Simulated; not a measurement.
## Collinear magnetic orders of GdFe2Si2: cost of one run

PBE with U = 6 eV on Gd f; plane-wave spin-polarised DFT, collinear, PAW, self-consistent single point; PAW set soft_1. The cell holds 10 atoms.

This order needs a doubled cell of 10 atoms.

File input.yaml:

```yaml
crystal:
  lattice:
    - [-3.9008631194, 3.9008631194, 9.89908983]
    - [0.0, 0.0, 9.89908983]
    - [0.0, 3.9008631194, 0.0]
  atoms:
    - { symbol: Gd, position: [0.0, 0.0, 0.0], spin: 7.0 }
    - { symbol: Gd, position: [0.5, 0.0, 0.0], spin: -7.0 }
    - { symbol: Fe, position: [0.5, 0.75, 0.5], spin: 2.8 }
    - { symbol: Fe, position: [0.0, 0.75, 0.5], spin: -2.8 }
    - { symbol: Fe, position: [0.0, 0.25, 0.5], spin: -2.8 }
    - { symbol: Fe, position: [0.5, 0.25, 0.5], spin: 2.8 }
    - { symbol: Si, position: [0.0, 0.36974007, 0.0] }
    - { symbol: Si, position: [0.5, 0.36974007, 0.0] }
    - { symbol: Si, position: [0.0, 0.63025993, 0.0] }
    - { symbol: Si, position: [0.5, 0.63025993, 0.0] }
magnetization:
  spin_polarized: true
kpoints:
  mp_grid: { grid: [6, 12, 12] }
hamiltonian:
  xc: pbe
  hubbard:
    sites: [{ species: Gd, l: f, u_eff: 6.0 }]
    projectors: ortho-atomic
  pseudopotentials: { kind: paw, paw: { folder: soft_1 } }
scf:
  occupations: { method: fermi_dirac, width: 0.05 }
  lower_state_search: "off"
checkpoint:
  write: ground.run
  compress: false
  write_wavefunctions: false
  write_every: 100000
```

On the command line:

```bash
$ dft run input.yaml --threads 4 --pin off --max-ram 8192MiB --backend cpu --events-out ev --progress --plain --runs-dir out
```

The cutoff in use is 420 eV. For reference, a run of the same kind (5 atoms, 163 k-points, 43 bands, 1,517 plane waves and two spins; 22 SCF cycles) took 32 s and 1.1 GiB on the same hardware.

**Question.** How long does this run take on 4 threads of Arm Neoverse V2, shared host, and how much memory does it need?

A cutoff of 420 eV is a sphere of radius 10.5 Å⁻¹, so a cell of 151 Å³ holds about V·G³/6π² = 2,944 plane waves. Symmetry cuts the 6×12×12 mesh from 864 to 172 points. The run has 172 k-points, 85 bands, 2,985 plane waves and two spins. Taking the work of a cycle as k-points × spins × bands × plane waves, that is 4.1 times the reference, or 2.2 min at the reference's 22 cycles. The run needed 23 SCF cycles, which makes it about 2.3 min. One copy of the wavefunctions takes 1.3 GiB at 16 bytes a coefficient, against 0.32 GiB in the reference; grids, projectors and work arrays come on top. Measured: about 75 s, with a peak of 3.2 GiB. The run was quicker than this simple count says.

[Logs and program files are shortened in this print: banners, set-up blocks, solver, clock and traceback lines can be left out without a mark of their own.]

[Logs are printed without paths, hosts, clocks, repeated set-up lines and the standing remarks that a program may print on its own settings, such as how far it seeks lower states.]

[Hosts, paths, dates, database ids (printed as entryN), source tags and the programs' standing remarks are cut or masked in the printed files.]

[Where a cell is said to come from a database of computed structures, the database is the Materials Project.]
